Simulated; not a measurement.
# MgH2 (Fm-3m): following an unstable mode, part 3 of 3

Wanted: the energy along a soft mode of MgH2 (Fm-3m) and the structure at the end.

DFT PBEsol, scalar-relativistic, plane waves, norm-conserving pseudopotentials.

So far. Step 5 (Energy along the mode, all amplitudes (two of the runs …): The lowest of the steps tried is at 0.32 Å, 36.5 meV/atom below the parent; the bottom of the well need not coincide with a step. Step 7 (The new phase in its own primitive cell): The largest force component left is 0.017 meV/Å and the pressure is 0.003 GPa, within the tolerances set. The cell now holds 9.37 Å³/atom. The relaxed cell has a = 3.317, c = 5.111 Å (conventional setting).

**8. Modes of the new phase, k-mesh 8×8×6, occupations fixed**

A relaxed structure may still be a saddle point, so its zone-centre modes are computed. The response to a homogeneous field gives the Born charges and the dielectric tensor, and its change with displacement the Raman tensors.

File input.yaml:

```yaml
crystal:
  lattice:
    - [3.31655238, 0.0, 0.0]
    - [0.0, 3.31655238, 0.0]
    - [0.0, 0.0, 5.1106108242]
  atoms:
    - { symbol: Mg, position: [0.0, 0.0, 0.0] }
    - { symbol: Mg, position: [0.5, 0.5, 0.5] }
    - { symbol: H, position: [0.0, 0.5, 0.3230246121] }
    - { symbol: H, position: [0.5, 0.0, 0.6769753879] }
    - { symbol: H, position: [0.0, 0.5, 0.8230246121] }
    - { symbol: H, position: [0.5, 0.0, 0.1769753879] }
kpoints:
  mp_grid: { grid: [8, 8, 6] }
hamiltonian:
  xc: pbesol
  pseudopotentials: { kind: nc }
scf:
  occupations: { method: fixed }
output:
  eigenvalues: true
phonons:
  method: dfpt
  dielectric: true
  rigid_motions: translations
  raman: true
```

The run is started by

```sh
> dft run input.yaml --threads 4 --pin off --max-ram 7168MiB --backend cpu --events-out ev --progress --plain --runs-dir out
```

Numbers of over 12 decimals in the logs are rounded to 6 here.

What it wrote:

```text
[...]
Crystal: 6 atoms, lattice volume = 56.214 Å³
Basis set: ecut = 1142.878222 eV, 4897 PW (Γ), exchange–correlation on 80×80×120 points (8 copies of the dense FFT grid, shifted against one another)
Bands: 18, of which v1, the nominal top of the filled ones, is band 12 counted from 1 (11 counted from 0)
Symmetry: 16 space group operations
k-points: 196 of 384 (irreducible under 1 space group operation, time reversal used)
[...]
SCF iter   1: F=—  HF=-3292.073817 eV  |F-HF|=—  |Δ(HF+E_count)|=         —  Δρ=7.98e-2  dr2=3.05e0  ethr=3.10e-3  ⟨swp⟩=5.0  Hψ=15208  notcnv=0  defer=737
[...]
SCF iter   7: F=-3291.007667 eV  HF=-3291.007667 eV  |F-HF|=1.64e-11  |Δ(HF+E_count)|=   2.65e-9  Δρ=6.43e-7  dr2=5.43e-11  ethr=1.00e-12  ⟨swp⟩=13.1  Hψ=25997  notcnv=0
SCF 1 converged in 7 iterations: F = -3291.007667 eV  dr2 = 5.43e-11
DFPT response loops at Γ: preconditioner auto → Resta (q_TF=auto, 2.367 Å⁻¹)  ε∞=6.7 (no band partly filled); β = 1.00, the filter's whole step (`scf.mixing.beta` (0.50) is not read by the response loops at its default; to damp them type it under 1.00, their step now; it binds the ground state too); Broyden in place of MSR1
── the response to a field inside a basis, on 14×14×10 k-points: an SCF that follows is theirs, and a resumed run solves both again ──
Bands: 13, of which v1, the nominal top of the filled ones, is band 12 counted from 1 (11 counted from 0)
k-points: 140 of 1960
[...]
Eigensolver: Dense (140 Hₖ)
SCF iter   1: F=—  HF=-3291.003005 eV  |F-HF|=—  |Δ(HF+E_count)|=         —  Δρ=9.18e-5  dr2=5.31e-7  ethr=1.00e-1
[...]
SCF iter   4: F=-3291.003007 eV  HF=-3291.003007 eV  |F-HF|=1.41e-11  |Δ(HF+E_count)|=  5.26e-10  Δρ=3.77e-7  dr2=8.02e-12  ethr=2.09e-12
SCF 1 converged in 4 iterations: F = -3291.003007 eV  dr2 = 8.02e-12
[...]
SCF converged after 7 iterations
Free energy (F): -3291.007667 eV
[...]
Internal energy: -3291.007667 eV  (E = F + TS)
E sigma→0 (E₀):  -3291.007667 eV
Fermi energy:    3.852069 eV
[...]
--- Band table (eV; the first three rows and the last of 196) ---
  k-point 0: bands = [... 8 lower, -4.4664, -0.4336, 2.0348, 3.3376, 8.9460, 10.4764, 10.4764, 12.3297, ... 2 higher]
  k-point 1: bands = [... 8 lower, -4.3181, -1.1072, 2.7267, 3.4258, 8.7466, 10.6142, 10.6142, 13.0195, ... 2 higher]
  k-point 2: bands = [... 8 lower, -3.8773, -2.1977, 3.6247, 3.6516, 8.9150, 11.0270, 11.0270, 12.5287, ... 2 higher]
  k-point 195: bands = [... 8 lower, 1.0110, 1.0110, 1.0110, 1.0110, 6.3890, 6.3890, 6.8139, 6.8139, ... 2 higher]
--- Phonons (Γ-DFPT): 5 representative perturbations + reference, on 196 of 384 k-points (Σ response iterations 19) ---
  k mesh reduced under 1 symmetry operation, with k and −k counted as one. Each operation leaves every solved perturbation unchanged. A smaller set is not considered because the run solves the response to a homogeneous field
  ASR residual: 5.722e-3 → 0.000e0 eV/Å²; symmetrization residual: 4.660e-6 eV/Å²
  ASR residual per site (eV/Å²): 5.72e-3 5.72e-3 1.62e-4 1.62e-4 1.62e-4 1.62e-4
  Γ frequencies (cm⁻¹): 0.00 0.00 0.00 166.45 166.45 173.58 173.58 263.41 571.06 796.04 796.04 848.42 1093.65 1114.69 1173.70 1173.70 1434.06 1434.06
  ε∞ (high-frequency dielectric tensor):
        4.514814     0.000000     0.000000
        0.000000     4.514814     0.000000
        0.000000     0.000000     4.938305
  ε⁰ (static dielectric tensor: ions relaxed, cell fixed):
       59.237233    -0.000000     0.000000
       -0.000000    59.237233    -0.000000
        0.000000    -0.000000    16.985140
  ε⁰ − ε∞ (ionic part):
       54.722419    -0.000000     0.000000
       -0.000000    54.722419    -0.000000
        0.000000    -0.000000    12.046835
  softest optical mode at Γ: 166.45 cm⁻¹; the repairs (sum rule, projections) moved no ω² at Γ by more than (9.31 cm⁻¹)²
  Born effective charges Z* (e; rows j = field, columns β = displacement):
    site 0:
         1.89450    0.00000   -0.00000
         0.00000    1.89450    0.00000
        -0.00000    0.00000    2.04389
    site 1:
         1.89450    0.00000    0.00000
         0.00000    1.89450   -0.00000
        -0.00000   -0.00000    2.04389
    site 2:
        -0.99748   -0.00000   -0.00000
        -0.00000   -0.89702    0.00000
        -0.00000    0.00000   -1.02194
    site 3:
        -0.89702   -0.00000    0.00000
        -0.00000   -0.99748   -0.00000
         0.00000    0.00000   -1.02194
    site 4:
        -0.89702   -0.00000   -0.00000
        -0.00000   -0.99748   -0.00000
         0.00000   -0.00000   -1.02194
    site 5:
        -0.99748   -0.00000    0.00000
        -0.00000   -0.89702    0.00000
        -0.00000    0.00000   -1.02194
  Z* charge neutrality: 1.594e-3 e pre-enforcement
  solved inside a basis spanned on kpoints, on 14×14×10 k-points: ε∞ is read to err by 1.3e-2, Z* by 1.1e-2 e (field_mesh: kpoints solves on kpoints); Z* is corrected for what the basis lacks
  Raman tensors (in the event stream and the table raman_tensors.tsv): an entry may err by 2.4e-3 Å², one of the second-order susceptibility by 7.0e-20 pm/V (basis, points and sum rule); their sum over the sites missed zero by 8.882e-16 Å² ahead of its enforcement
  optical modes at Γ without the LO–TO term, one row a degenerate level:
      ω (cm⁻¹)  modes    IR ((D/Å)²/amu)  static Raman (Å⁴/amu)  depolarisation
        166.45      2            77.8974                 0.0000               —
        173.58      2             0.0000                 9.0852           0.750
        263.41      1             0.0000                 3.2117           0.750
        571.06      1           103.5432                 0.0000               —
        796.04      2             0.0000               102.3846           0.750
        848.42      1             0.0000              1647.5013           0.004
       1093.65      1             0.0000                 0.1286           0.750
       1114.69      1             0.0000                 0.0000               —
       1173.70      2           100.4855                 0.0000               —
       1434.06      2             0.0000               235.5927           0.750
  optical modes at Γ + LO–TO along q̂ = [1.0000, 0.0000, 0.0000]:
      ω (cm⁻¹)  modes    IR ((D/Å)²/amu)  static Raman (Å⁴/amu)  depolarisation
        166.45      1            38.9487                 0.0000               —
        173.58      2             0.0000                 9.0852           0.750
        263.41      1             0.0000                 3.2117           0.750
        514.76      1            19.3326                 0.0000               —
        571.06      1           103.5432                 0.0000               —
        796.04      2             0.0000               102.3846           0.750
        848.42      1             0.0000              1647.5013           0.004
       1093.65      1             0.0000                 0.1286           0.750
       1114.69      1             0.0000                 0.0000               —
       1173.70      1            50.2428                 0.0000               —
       1374.72      1            69.8588                 0.0000               —
       1434.06      2             0.0000               235.5927           0.750
  optical modes at Γ + LO–TO along q̂ = [0.0000, 1.0000, 0.0000]:
      ω (cm⁻¹)  modes    IR ((D/Å)²/amu)  static Raman (Å⁴/amu)  depolarisation
        166.45      1            38.9487                 0.0000               —
        173.58      2             0.0000                 9.0852           0.750
        263.41      1             0.0000                 3.2117           0.750
        514.76      1            19.3326                 0.0000               —
        571.06      1           103.5432                 0.0000               —
        796.04      2             0.0000               102.3846           0.750
        848.42      1             0.0000              1647.5013           0.004
       1093.65      1             0.0000                 0.1286           0.750
       1114.69      1             0.0000                 0.0000               —
       1173.70      1            50.2428                 0.0000               —
       1374.72      1            69.8588                 0.0000               —
       1434.06      2             0.0000               235.5927           0.750
  optical modes at Γ + LO–TO along q̂ = [0.0000, 0.0000, 1.0000]:
      ω (cm⁻¹)  modes    IR ((D/Å)²/amu)  static Raman (Å⁴/amu)  depolarisation
        166.45      2            77.8974                 0.0000               —
        173.58      2             0.0000                 9.0852           0.750
        263.41      1             0.0000                 3.2117           0.750
        796.04      2             0.0000               102.3846           0.750
        848.42      1             0.0000              1647.5013           0.004
       1059.07      1           103.5432                 0.0000               —
       1093.65      1             0.0000                 0.1286           0.750
       1114.69      1             0.0000                 0.0000               —
       1173.70      2           100.4855                 0.0000               —
       1434.06      2             0.0000               235.5927           0.750
```

Elapsed: 5.2 min, on 4 threads of Arm Neoverse V2, shared host; peak memory 2.5 GiB; 21 min of CPU time.

This step gave:

```
sum-rule residual before enforcement                    : 0.005722 eV/Å²
miss of the charge sum rule                             : 0.001594 e
estimated error of the dielectric tensor                : 0.01285
estimated error of the Born charges                     : 0.01081 e
point group                                             : 4/mmm
highest optical mode at the zone centre (no LO-TO term) : 1434 cm⁻¹
lowest optical zone-centre mode                         : 166.4 cm⁻¹
mean high-frequency dielectric constant                 : 4.656
largest Born charge (third of the trace)                : 1.944 e
mean static dielectric constant                         : 45.15
top of the zone-centre spectrum with the field          : 1434 cm⁻¹
```

Patterns of degenerate modes are one choice out of their space. Modes at Γ, with each element's share of the kinetic energy:

```
mode  frequency (cm⁻¹)  symmetry  Mg %  H %
   1               0.0  acoustic    92    8
   2               0.0  acoustic    92    8
   3               0.0  acoustic    92    8
   4             166.4        Eu     4   96
   5             166.4        Eu     4   96
   6             173.6        Eg    98    2
   7             173.6        Eg    98    2
   8             263.4       B1g    97    3
   9             571.1       A2u     8   92
  10             796.0        Eg     0  100
  11             796.0        Eg     0  100
  12             848.4       A1g     0  100
  13            1093.7       B1g     3   97
  14            1114.7       B2u     0  100
  15            1173.7        Eu     4   96
  16            1173.7        Eu     4   96
  17            1434.1        Eg     1   99
  18            1434.1        Eg     1   99
```

Displacements in mode 4 (166.4 cm⁻¹), the largest set to 1:
```
Mg1  0.00 -0.04  0.00
Mg2  0.00 -0.04  0.00
H3   0.00  1.00  0.00
H4  -0.05 -0.03  0.00
H5  -0.05 -0.03  0.00
H6   0.00  1.00  0.00
```

Displacements in mode 13 (1093.7 cm⁻¹), the largest set to 1:
```
Mg1  0.00  0.00  0.05
Mg2  0.00  0.00 -0.05
H3   0.00  0.00  1.00
H4   0.00  0.00  1.00
H5   0.00  0.00 -1.00
H6   0.00  0.00 -1.00
```

Optical modes at the zone centre, without and with the macroscopic field of the longitudinal modes; each column is sorted by frequency, so a row need not hold one and the same mode. Modes with and without the field, by row:

```
rank among optical modes  no field (cm⁻¹)  q along (1, 0, 0) (cm⁻¹)  q along (0, 0, 1) (cm⁻¹)
                       1            166.4                     166.4                     166.4
                       2            166.4                     173.6                     166.4
                       3            173.6                     173.6                     173.6
                       4            173.6                     263.4                     173.6
                       5            263.4                     514.8                     263.4
                       6            571.1                     571.1                       796
                       7              796                       796                       796
                       8              796                       796                     848.4
                       9            848.4                     848.4                      1059
                      10             1094                      1094                      1094
                      11             1115                      1115                      1115
                      12             1174                      1174                      1174
                      13             1174                      1375                      1174
                      14             1434                      1434                      1434
                      15             1434                      1434                      1434
```

Born charge (rows field, columns displacement) (e), principal values of the symmetric part by kind of site:

```
atom  atoms with these values    low  middle   high   mean
 Mg1                        2   1.89    1.89   2.04   1.94
  H3                        4  -1.02   -1.00  -0.90  -0.97
```

In full for H3:

```
-1.00  0.00  0.00
 0.00 -0.90  0.00
 0.00  0.00 -1.02
```

High-frequency dielectric tensor:

```
4.51 0.00 0.00
0.00 4.51 0.00
0.00 0.00 4.94
```

Static dielectric tensor (ions relaxed, fixed cell):

```
59.24  0.00  0.00
 0.00 59.24  0.00
 0.00  0.00 16.99
```

Transverse modes. Infrared lines, with heights relative to the strongest:

```
position (cm⁻¹)  label  relative intensity
            166     Eu                  75
            174     Eg                 0.0
            263    B1g                 0.0
            571    A2u                 100
            796     Eg                 0.0
            848    A1g                 0.0
           1094    B1g                 0.0
           1115    B2u                 0.0
           1174     Eu                  97
           1434     Eg                 0.0
```

Activity x (w_L - w)^4 (n + 1)/w, 532 nm, 300 K; modes without the macroscopic field alone. Raman lines, with heights relative to the strongest:

```
position (cm⁻¹)  label  relative intensity
            166     Eu                 0.0
            174     Eg                 5.4
            263    B1g                 1.0
            571    A2u                 0.0
            796     Eg                 6.7
            848    A1g                 100
           1094    B1g                 0.0
           1115    B2u                 0.0
           1174     Eu                 0.0
           1434     Eg                 7.3
```

Before it was imposed, the acoustic sum rule was missed by 0.0057 eV/Å² and the charge sum rule by 0.0016 e. Small misses are needed for a sound result but don't prove that mesh and cutoff are converged. The lowest optical mode is real, 166 cm⁻¹.

**9. What came out**

```json
{
  "unstable mode of the parent": "q = (0, -0.5, -0.5), 1276i cm⁻¹",
  "depth at the lowest point sampled": "36.5 meV/atom",
  "largest atomic shift at that point": "0.32 Å",
  "space group reached (within 0.01 Å)": "P4_2/nmc",
  "energy gained over the parent (first relaxation, on the mesh of the frozen mode)": "53.3 meV/atom",
  "volume per atom, phase reached": "9.37 Å³",
  "gap on the k-mesh, phase reached": "1.34 eV",
  "lowest optical zone-centre mode, phase reached": "166 cm⁻¹",
  "highest optical mode at the zone centre (no LO-TO term), phase reached": "1434 cm⁻¹"
}
```

Along this mode the structure falls into P4_2/nmc, 53.3 meV/atom below the parent. At the parent's cell the well is 36.55 meV/atom deep on the steps tried, with its lowest point at a shift of 0.32 Å. Relaxing atoms and cell changes the gain by +16.73 meV/atom against the lowest step (energies at zero smearing). The new phase has no imaginary mode at the zone centre of its cell; other wavevectors were not checked. Of the 2 patterns followed to their end from this parent, this one reaches the lowest energy. Each path keeps the symmetry of its pattern, so a lower phase may lie along a pattern not tried. With no gap, or one that is small against the smearing, the frequencies hang on the k mesh and the smearing, most of all near Kohn anomalies. A phonon run warned that its eigensolver left some bands unconverged in a pass.

[Logs are printed without paths, hosts, clocks, repeated set-up lines and the standing remarks that a program may print on its own settings, such as how far it seeks lower states.]

[Hosts, paths, dates, database ids (printed as entryN), source tags and the programs' standing remarks are cut or masked in the printed files.]
